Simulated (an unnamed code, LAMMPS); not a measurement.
**Liquid (Cs,Li)Cl at 1300 K (106 atoms): cost and accuracy of settings**

One fixed geometry of liquid (Cs,Li)Cl at 1300 K (106 atoms) is solved on a ladder of settings. A setting counts as converged where the r.m.s. difference of forces stays under 1 % of the r.m.s. force.

Calculated with the unnamed code; Kohn-Sham DFT, PBE, PAW (set soft_2), plane waves.

**1. Set-up**

The cell holds 106 atoms: 12 Cs, 41 Li and 53 Cl. Its edges and angles: a = 14.984 Å, b = 14.984 Å, c = 14.984 Å, α = 90.0°, β = 90.0°, γ = 90.0°. 106 atoms (12 Cs, 41 Li, 53 Cl) placed at random at 1.85 g/cm³, melted at 1800 K for 10 ps at fixed volume with the Lennard-Jones and Coulomb ion parameters for SPC/E (Joung and Cheatham, J. Phys. Chem. B 112, 9020 (2008)), full charges. Snapshot at the end of a hold of 20 ps at 1300 K and fixed volume.

What the set-up can't give: The network of bonds at the start is that of the classical potential that made the cell, and needn't be the one that DFT or experiment would give. The ion parameters were fitted for water, not for melts, so the starting structure of this cell may lie well off the real melt's. Sampling is at Γ alone, for a cell whose shortest periodic width is 15 Å. The levels lack spin–orbit coupling, which is large for the heavy elements here.

**2. How the cell was made**

A classical potential supplies the starting structure, since it reaches far longer times than DFT.

This step: classical MD, Lennard-Jones and Coulomb ion parameters for SPC/E (Joung and Cheatham, J. Phys. Chem. B 112, 9020 (2008)), full charges (LAMMPS 22 Jul 2025 - Update 4).

The input, in.lmp:

```
# melt-quench of Cs12Li41Cl53
units metal
atom_style charge
boundary p p p
region box block 0 14.9841 0 14.9841 0 14.9841
create_box 3 box
mass 1 132.9055   # Cs
mass 2 6.9400   # Li
mass 3 35.4500   # Cl
create_atoms 1 random 12 494053 NULL overlap 2.2 maxtry 2000
create_atoms 2 random 41 494060 NULL overlap 2.2 maxtry 2000
create_atoms 3 random 53 494067 NULL overlap 2.2 maxtry 2000
pair_style lj/cut/coul/long 9.0
pair_modify mix arithmetic tail yes
pair_coeff 1 1 0.003897 3.6010   # Cs
pair_coeff 2 2 0.014602 1.4094   # Li
pair_coeff 3 3 0.000554 4.8305   # Cl
set type 1 charge 1
set type 2 charge 1
set type 3 charge -1
kspace_style pppm 1.0e-4
neigh_modify delay 0 every 1 check yes
thermo_style custom step time temp pe press density
thermo_modify norm yes
timestep 0.002
thermo 100
min_style cg
minimize 1e-4 1e-4 200 2000
reset_timestep 0
velocity all create 1800 494054 mom yes dist gaussian
fix lim all nve/limit 0.05
fix lan all langevin 1800 1800 0.2 494055 zero yes
thermo 500
run 1000 post no
# [... 10 lines left out ...]
compute msd all msd com yes
thermo 2500
fix md all nvt temp 1300 1300 0.2
run 10000 post no
print "== T1300: mean square displacement over the hold $(c_msd[4]:%.2f) A^2"
unfix md
uncompute msd
write_dump all custom T1300.dump id type xs ys zs modify sort id
```

The run is started by

```bash
$ lmp -in in.lmp -log none -nocite
```

Numbers of over 12 decimals in the logs are rounded to 6 here.

The log of the run:

```text
LAMMPS (22 Jul 2025 - Update 4)
Created orthogonal box = (0 0 0) to (14.9841 14.9841 14.9841)
Created 12 atoms
Created 41 atoms
Created 53 atoms
PPPM initialization ...
  G vector (1/distance) = 0.30696867
  grid = 10 10 10
  estimated relative force accuracy = 8.094369e-05
   Step          Time           Temp          PotEng         Press         Density
         0   0              0              1.7666691      535955.09      1.8549979
       100   0.2            0             -4.1177649     -6073.6421      1.8549979
       107   0.214          0             -4.1222765     -6810.4135      1.8549979
[... 21 lines left out ...]
   Step          Time           Temp          PotEng         Press         Density
[... 5 lines left out ...]
   Step          Time           Temp          PotEng         Press         Density
[... 2 lines left out ...]
     12500   25             1313.0065     -3.9649946      8957.2677      1.8549979
     15000   30             1147.6789     -3.9596414      717.16023      1.8549979
     17500   35             1206.1982     -3.9661192     -2856.6467      1.8549979
     18500   37             1486.8489     -3.9706291      7017.9505      1.8549979
== T1300: mean square displacement over the hold 71.89 A^2
```

**3. Plane-wave single point**

This run is the reference for what follows, at a cutoff of 420 eV.

The input, input.yaml:

```yaml
crystal:
  lattice:
    - [14.9841, 0.0, 0.0]
    - [0.0, 14.9841, 0.0]
    - [0.0, 0.0, 14.9841]
  atoms:
    - { symbol: Cs, position: [0.69921, 0.37346, 0.36924] }
    - { symbol: Cs, position: [0.62278, 0.06319, 0.27169] }
    - { symbol: Cs, position: [0.32503, 0.96538, 0.355] }
    - { symbol: Cs, position: [0.90774, 0.9315, 0.83064] }
    - { symbol: Cs, position: [0.31594, 0.75295, 0.03571] }
    - { symbol: Cs, position: [0.93235, 0.78984, 0.56914] }
    - { symbol: Cs, position: [0.55162, 0.80652, 0.40064] }
    - { symbol: Cs, position: [0.11305, 0.04752, 0.5452] }
    - { symbol: Cs, position: [0.69247, 0.75454, 0.71473] }
    - { symbol: Cs, position: [0.13122, 0.6079, 0.77151] }
    - { symbol: Cs, position: [0.34333, 0.34434, 0.43255] }
    - { symbol: Cs, position: [0.06497, 0.09185, 0.9797] }
    - { symbol: Li, position: [0.78565, 0.607, 0.15635] }
    - { symbol: Li, position: [0.73593, 0.23655, 0.82672] }
    - { symbol: Li, position: [0.39257, 0.08908, 0.56773] }
    - { symbol: Li, position: [0.42954, 0.87339, 0.62196] }
    - { symbol: Li, position: [0.11236, 0.62042, 0.0357] }
    - { symbol: Li, position: [0.36381, 0.46626, 0.78852] }
    - { symbol: Li, position: [0.42282, 0.69302, 0.73602] }
    - { symbol: Li, position: [0.9167, 0.2829, 0.48922] }
    - { symbol: Li, position: [0.53499, 0.64563, 0.97513] }
    - { symbol: Li, position: [0.24464, 0.25259, 0.16882] }
    - { symbol: Li, position: [0.8264, 0.61319, 0.41119] }
    - { symbol: Li, position: [0.56175, 0.94668, 0.89585] }
    - { symbol: Li, position: [0.79619, 0.06466, 0.57365] }
    - { symbol: Li, position: [0.37216, 0.09884, 0.92014] }
    - { symbol: Li, position: [0.20941, 0.56592, 0.53075] }
    - { symbol: Li, position: [0.61926, 0.55205, 0.5467] }
    - { symbol: Li, position: [0.15564, 0.73311, 0.3477] }
    - { symbol: Li, position: [0.60634, 0.33924, 0.63342] }
    - { symbol: Li, position: [0.82598, 0.53368, 0.66415] }
    - { symbol: Li, position: [0.06727, 0.40918, 0.14677] }
    - { symbol: Li, position: [0.3288, 0.1999, 0.70085] }
    - { symbol: Li, position: [0.01651, 0.79108, 0.08604] }
    - { symbol: Li, position: [0.725, 0.81872, 0.09884] }
    - { symbol: Li, position: [0.44385, 0.93992, 0.09828] }
    - { symbol: Li, position: [0.21531, 0.80633, 0.55682] }
    - { symbol: Li, position: [0.64948, 0.4082, 0.0685] }
    - { symbol: Li, position: [0.65773, 0.12106, 0.99715] }
    - { symbol: Li, position: [0.41839, 0.65617, 0.25099] }
    - { symbol: Li, position: [0.43311, 0.23367, 0.13652] }
    - { symbol: Li, position: [0.88721, 0.36187, 0.95335] }
    - { symbol: Li, position: [0.3851, 0.47074, 0.01232] }
    - { symbol: Li, position: [0.57724, 0.09238, 0.71245] }
    - { symbol: Li, position: [0.73238, 0.52743, 0.83505] }
    - { symbol: Li, position: [0.16949, 0.33188, 0.92654] }
    - { symbol: Li, position: [0.10038, 0.30567, 0.33649] }
    - { symbol: Li, position: [0.25257, 0.92698, 0.81567] }
    - { symbol: Li, position: [0.88499, 0.61184, 0.97616] }
    - { symbol: Li, position: [0.01965, 0.49679, 0.45986] }
    - { symbol: Li, position: [0.05756, 0.03896, 0.24174] }
    - { symbol: Li, position: [0.92539, 0.28251, 0.76218] }
    - { symbol: Li, position: [0.18919, 0.32747, 0.6439] }
    - { symbol: Cl, position: [0.3063, 0.56903, 0.65854] }
    - { symbol: Cl, position: [0.46548, 0.21342, 0.64261] }
    - { symbol: Cl, position: [0.75288, 0.66545, 0.53971] }
    - { symbol: Cl, position: [0.50095, 0.09187, 0.0791] }
    - { symbol: Cl, position: [0.79062, 0.18215, 0.45289] }
    - { symbol: Cl, position: [0.43231, 0.58246, 0.86894] }
    - { symbol: Cl, position: [0.1069, 0.69471, 0.56404] }
    - { symbol: Cl, position: [0.03173, 0.93886, 0.13465] }
    - { symbol: Cl, position: [0.49369, 0.73191, 0.60115] }
    - { symbol: Cl, position: [0.84836, 0.62573, 0.7927] }
    - { symbol: Cl, position: [0.25607, 0.19053, 0.5588] }
    - { symbol: Cl, position: [0.099, 0.00695, 0.79046] }
    - { symbol: Cl, position: [0.32226, 0.69436, 0.41159] }
    - { symbol: Cl, position: [0.89944, 0.19642, 0.89351] }
    - { symbol: Cl, position: [0.71015, 0.1612, 0.69627] }
    - { symbol: Cl, position: [0.92816, 0.35063, 0.31773] }
    - { symbol: Cl, position: [0.13119, 0.14044, 0.32291] }
    - { symbol: Cl, position: [0.21231, 0.47523, 0.97482] }
    - { symbol: Cl, position: [0.16399, 0.70003, 0.16876] }
    - { symbol: Cl, position: [0.04108, 0.38117, 0.80442] }
    - { symbol: Cl, position: [0.36329, 0.21234, 0.26814] }
    - { symbol: Cl, position: [0.69399, 0.8572, 0.2506] }
    - { symbol: Cl, position: [0.26183, 0.34509, 0.78007] }
    - { symbol: Cl, position: [0.9356, 0.48624, 0.05452] }
    - { symbol: Cl, position: [0.99125, 0.65416, 0.39183] }
    [... 22 atom lines left out ...]
    - { symbol: Cl, position: [0.82509, 0.93765, 0.65311] }
    - { symbol: Cl, position: [0.3512, 0.05493, 0.76994] }
    - { symbol: Cl, position: [0.68527, 0.56458, 0.98358] }
    - { symbol: Cl, position: [0.1313, 0.88021, 0.43474] }
    - { symbol: Cl, position: [0.63572, 0.49879, 0.68457] }
    - { symbol: Cl, position: [0.72642, 0.58913, 0.29669] }
kpoints:
  mp_grid: { grid: [1, 1, 1] }
hamiltonian:
  xc: pbe
scf:
  occupations: { method: fermi_dirac, width: 0.05 }
output:
  forces: true
  stress: true
  populations: true
  dos:
    method: { smearing: { sigma: 0.1 } }
    de: 0.1
    projected: { site_lists: { Cl: [Cl], Cs: [Cs], Li: [Li] } }
  eigenvalues: true
  write_density: true
  write_potential: true
  volumetric_format: npy
  elf: true
```

The run is started by

```bash
$ dft run input.yaml --threads 8 --pin off --max-ram 15872MiB --backend cpu --events-out ev --progress --plain --runs-dir out
```

The log of the run:

```text
Engine: dft, x86_64-unknown-linux-gnu
Pseudopotentials: kind: paw
Pseudopotential: Cs, paw, valence charge 9, recommended cutoff 420 eV (normal), Cs.paw
Pseudopotential: Li, paw, valence charge 3, recommended cutoff 420 eV (normal), Li.paw
Pseudopotential: Cl, paw, valence charge 7, recommended cutoff 420 eV (normal), Cl.paw
[... 5 lines on functional and potentials left out ...]
Crystal: 106 atoms, lattice volume = 3364.279 Å³
Basis set: ecut = 420 eV, 65699 PW (Γ), exchange–correlation on 216×216×216 points (8 copies of the dense FFT grid, shifted against one another)
Bands: 407, of which v1, the nominal top of the filled ones, is band 301 counted from 1 (300 counted from 0)
Symmetry: 1 space group operations
Space group: P1 (ITA 1), of the structure as read, at distance tolerance 1.5e-4 Å
k-points: 1
[... 7 lines on functional and potentials left out ...]
Initial density: superposition of atomic densities (neutral atoms: chi_scale 0, normalization atom), corrected by the library's trained network
Initial wavefunctions: pseudopotential atomic-orbital guess
Functional: x = pbe(κ = 0.804, μ = 0.219515), c = pbe(β = 0.066725)
SCF iter   1: F=—  HF=-133833.192685 eV  |F-HF|=—  |Δ(HF+E_count)|=         —  Δρ=8.15e-4  dr2=7.19e-2  ethr=1.77e-3  ⟨swp⟩=7.0  Hψ=1851  notcnv=0  defer=77
preconditioner: auto → Resta (q_TF=auto, 2.048 Å⁻¹)  ε∞=2.7  [insulator: Δε(μ)=3.475 eV  Ē_g=11.080 eV  σ=0.050 eV  W_gap=1.00  n_scr=460 (ndim 8)  ℏωp=14.3 eV  f_vac=0.192  D(μ)=0.00/eV (n_scr^D=0)  ε∞_Penn≈2.7]
SCF iter   2: F=—  HF=-133833.129722 eV  |F-HF|=—  |Δ(HF+E_count)|=   6.30e-2  Δρ=3.82e-4  dr2=1.80e-2  ethr=1.19e-5  ⟨swp⟩=2.0  Hψ=724  notcnv=0  defer=85
SCF iter   3: F=—  HF=-133833.127122 eV  |F-HF|=—  |Δ(HF+E_count)|=   2.60e-3  Δρ=1.50e-4  dr2=2.51e-3  ethr=2.99e-6  ⟨swp⟩=2.0  Hψ=510  notcnv=0  defer=85
SCF iter   4: F=—  HF=-133833.127104 eV  |F-HF|=—  |Δ(HF+E_count)|=   1.77e-5  Δρ=5.13e-5  dr2=1.98e-4  ethr=4.17e-7  ⟨swp⟩=2.0  Hψ=567  notcnv=0  defer=85
SCF iter   5: F=—  HF=-133833.127209 eV  |F-HF|=—  |Δ(HF+E_count)|=   1.05e-4  Δρ=1.56e-5  dr2=1.69e-5  ethr=3.29e-8  ⟨swp⟩=2.0  Hψ=568  notcnv=0  defer=85
SCF iter   6: F=—  HF=-133833.130087 eV  |F-HF|=—  |Δ(HF+E_count)|=   2.88e-3  Δρ=4.83e-6  dr2=1.39e-6  ethr=2.80e-9  ⟨swp⟩=2.0  Hψ=708  notcnv=0  defer=99
SCF iter   7: F=—  HF=-133833.130088 eV  |F-HF|=—  |Δ(HF+E_count)|=   5.24e-7  Δρ=1.38e-6  dr2=1.28e-7  ethr=2.31e-10  ⟨swp⟩=2.0  Hψ=544  notcnv=0  defer=99
SCF iter   8: F=-133833.130088 eV  HF=-133833.130088 eV  |F-HF|=5.30e-9  |Δ(HF+E_count)|=   3.46e-8  Δρ=4.80e-7  dr2=1.27e-8  ethr=1.66e-11  ⟨swp⟩=22.0  Hψ=3477  notcnv=0
SCF 1 converged in 8 iterations: F = -133833.130088 eV  dr2 = 1.27e-8
  greatest PAW one-centre occupation: 1.000 electrons in one spin orbital (limit 2), on the Li atom at site 50 (counted from 0), in its partial waves of l = 0
WARN: The input density's exchange-correlation potential varies sharply where the density is thin. Do not read a vacuum level from v_tot or v_xc, or from such a field of the output density. On a cell that repeats whose density bears no net charge and no dipole along the vacuum's axis use v_es (v_loc + v_h of the components); [...]
SCF converged after 8 iterations
Free energy (F): -133833.130088 eV
Harris-Foulkes:  -133833.130088 eV  (|F-HF|=5.30e-9)
Internal energy: -133833.130088 eV  (E = F + TS)
E sigma→0 (E₀):  -133833.130088 eV
Fermi energy:    1.856817 eV
--- Per-component energies (eV) ---
  E_band       = -6494.173536
  E_kinetic    = 11138.467258
  E_local      = -30111.783965  (includes V_loc(G=0)·N_el)
  E_nonlocal   = 505.762285
  E_hartree    = 10578.287987
  E_xc         = -8229.145062
  E_vxc        = -8574.489598  (∫ρ·V_xc dr)
  E_paw        = -96607.765387  (= ΣΔE_a)
  E_vpaw       = -608.709916  (= ΣTr[D̂ρ^β])
  E_aug_tail   = 0.005299  (compensation charges beyond the density's cutoff)
  E_ewald      = -21106.958503
  E_smearing   = -0.000000  (= −TS)
  E_closure    = 0.000000  (closes the sum)
  Σ components = -133833.130088   (vs F -133833.130088, Δ=0.00e0)
--- Forces (eV/Å), atoms counted from 1 ---
  atom   1  Cs     0.68831232    -0.30976751    -0.55856183
  atom   2  Cs     0.19261467     0.05171523     0.05030498
  atom   3  Cs    -0.80076905     0.78692485     0.48097610
  atom   4  Cs     0.10369458     0.04771031     1.18793436
  atom   5  Cs    -0.17168129    -0.03692625    -0.62224307
  atom   6  Cs     0.07724924    -0.12842209    -0.57510725
  atom   7  Cs     0.11398782    -0.25533301     0.04904094
  atom   8  Cs    -1.15074037     0.57347388     0.50881570
  atom   9  Cs    -0.53924901     0.47105996     0.52730391
  atom  10  Cs    -0.30329768    -0.19095912     0.33920876
  atom  11  Cs     0.33981453     0.28181672    -0.04664057
  atom  12  Cs     0.30071606    -0.15047088     0.10463421
  atom  13  Li     0.16317657     0.01377561     0.11245834
  atom  14  Li     0.14273597     0.11482803     0.39663463
[...]
atom 105  Cl     0.30622777     0.24586845     0.53237448
  atom 106  Cl    -0.03340609    -0.10606611    -0.17148165
  max |Σ_I F_I| component: 2.10e-5 eV/Å
--- Stress (GPa, compression-positive) ---
       -0.396447      -0.027025      -0.205403
       -0.027025      -0.863553       0.255736
       -0.205403       0.255736      -0.428730
  P = ⅓ Tr σ = -0.5629 GPa (-5.629 kbar)
--- Band table (eV) ---
  k-point 0: bands = ["-46.5839", "-45.5394", "-45.4204", "-45.3811", [... 391 levels ...], "7.4382", "7.4641", "7.4826", "7.5026", "7.5602", "7.5822", "7.6182", "7.6312", "7.6473", "7.6797", "7.7046", "7.7092"]
--- Löwdin populations: 106 sites ---
  site symbol       q [e]
     0     Cs      8.1433
     1     Cs      8.1397
     2     Cs      8.1687
[...]
105     Cl      7.6974
  spilling = 0.005741 (of n_electrons = 602.000000)
```

It took 42 s on 8 threads of AMD EPYC 7R43, shared host; peak memory 4.2 GiB; 4.7 min of CPU time.

The program notes that the exchange-correlation potential is rough where the density is thin.

Read from the output:

| Property | Result |
| --- | --- |
| free energy | -133833.1301 eV |
| free energy per atom | -1262.5767 eV/atom |
| SCF cycles | 8 |
| pressure | -0.5629 GPa |
| r.m.s. force component | 0.3479 eV/Å |
| longest force | 1.599 eV/Å |
| Fermi energy | 1.857 eV |
| gap (highest filled to lowest empty level) | 3.571 eV |
| spilling of the projection | 0.005741 |

The r.m.s. force component of 0.35 eV/Å and the pressure of -0.56 GPa set the scale for the differences below.

**4. Support functions medium**

The cell is solved in localised support functions.

This step: Kohn-Sham DFT, PBE, PAW (set soft_2), localised support functions (medium) (unnamed code).

input.yaml, the sections that differ from step 3:

```yaml
scf:
  occupations: { method: fermi_dirac, width: 0.05 }
  eigensolver: { kind: { support_functions: { accuracy: medium } } }
  mixing: { beta: 0.4 }
  max_iter: 150
output:
  forces: true
  stress: true
  populations: true
  dos:
    method: { smearing: { sigma: 0.08 } }
    de: 0.1
    projected: { site_lists: { Cl: [Cl], Cs: [Cs], Li: [Li] } }
  eigenvalues: true
# crystal, kpoints, hamiltonian: as in step 3
```

The log of the run:

```text
Warning: scf.eigensolver.kind.support_functions: disabling space-group detection — the functions' gradient is summed over unrotated k-points, so no spatial operation reduces the k-mesh or symmetrises the density; time reversal is kept, so that k and −k are solved as one point where they differ and the mesh holds both, and exact exchange and, on two spinor components, a DFT+U term hold to it where the run has them: [...]
settings of this run that can trade accuracy for cost: scf.eigensolver.kind.support_functions [...]
[...]
Crystal: 106 atoms, lattice volume = 3364.279 Å³
Basis set: ecut = 420 eV, 65699 PW (Γ), exchange–correlation on 216×216×216 points (8 copies of the dense FFT grid, shifted against one another)
Bands: 362, of which v1, the nominal top of the filled ones, is band 301 counted from 1 (300 counted from 0)
Symmetry: 1 space group operations
k-points: 1
[...]
SCF iter   1: F=—  HF=-133840.607339 eV  |F-HF|=—  |Δ(HF+E_count)|=         —  Δρ=2.34e-2  dr2=4.81e1  ethr=1.00e-1
[...]
SCF iter  16: F=—  HF=-133833.120230 eV  |F-HF|=—  |Δ(HF+E_count)|=   1.26e-3  Δρ=6.19e-6  dr2=2.42e-6  ethr=1.12e-9  κ⁻¹=6.9e-6(r=7)
SCF iter  17: F=-133833.120730 eV  HF=-133833.120730 eV  |F-HF|=1.61e-7  |Δ(HF+E_count)|=   5.00e-4  Δρ=3.46e-6  dr2=9.17e-7  ethr=4.02e-10
SCF 1 converged in 17 iterations: F = -133833.135167 eV  dr2 = 9.17e-7
[...]
output.dos: on the support functions the solved levels are converged up to 4.012 eV from the Fermi level, so that the curves end at 3.558 eV, below the run's highest bands: a larger scf.n_extra_bands or scf.max_iter (beside forces or a stress its default or more) can extend them
SCF converged after 17 iterations
Stability not checked: this state was not tested for a lower state beside it, because the mixer in use, unlike msr1, does not test its closes by its own steps (another_mixer; see scf.mixing.algorithm and scf.lower_state_search)
Free energy (F): -133833.135167 eV
[...]
Internal energy: -133833.135167 eV  (E = F + TS)
E sigma→0 (E₀):  -133833.135167 eV
Fermi energy:    1.856952 eV
[...]
Σ components = -133833.135167   (vs F -133833.135167, Δ=0.00e0)
--- Forces (eV/Å), atoms counted from 1 ---
  atom   1  Cs     0.68805903    -0.31009125    -0.55850331
  atom   2  Cs     0.19308599     0.05176947     0.05052173
  atom   3  Cs    -0.80050587     0.78690476     0.48101877
  atom   4  Cs     0.10354053     0.04731606     1.18760290
[...]
atom 106  Cl    -0.03323772    -0.10596011    -0.17164337
  max |Σ_I F_I| component: 1.66e-3 eV/Å
--- Stress (GPa, compression-positive) ---
       -0.396343      -0.027002      -0.205406
       -0.027002      -0.863742       0.255649
       -0.205406       0.255649      -0.428959
  P = ⅓ Tr σ = -0.5630 GPa (-5.630 kbar)
--- Band table (eV) ---
[...]
--- Löwdin populations: 106 sites ---
  site symbol       q [e]
     0     Cs      8.1433
     1     Cs      8.1397
     2     Cs      8.1686
[...]
105     Cl      7.6974
  spilling = 0.005740 (of n_electrons = 602.000000)
[...]
```

Run time: 3 min. Hardware: 8 threads; peak memory 4.6 GiB.

The program notes that the band table was not solved further than the SCF left it and it switched symmetry off.

Keys that differ from the reference: support_functions.accuracy = "medium", scf.max_iter = 150 and scf.mixing.beta = 0.4.

Forces differ from the reference by 0.13 meV/Å r.m.s., 0.039 % of their size, well within a tolerance of 1 %. It took 3 min and 17 cycles; the reference's time can't be set against it, since the two runs asked for unlike analyses.

(Part 1 of 3 ends here.)

[Logs are printed without paths, hosts, clocks, repeated set-up lines and the standing remarks that a program may print on its own settings, such as how far it seeks lower states.]

[Hosts, paths, dates, database ids (printed as entryN), source tags and the programs' standing remarks are cut or masked in the printed files.]
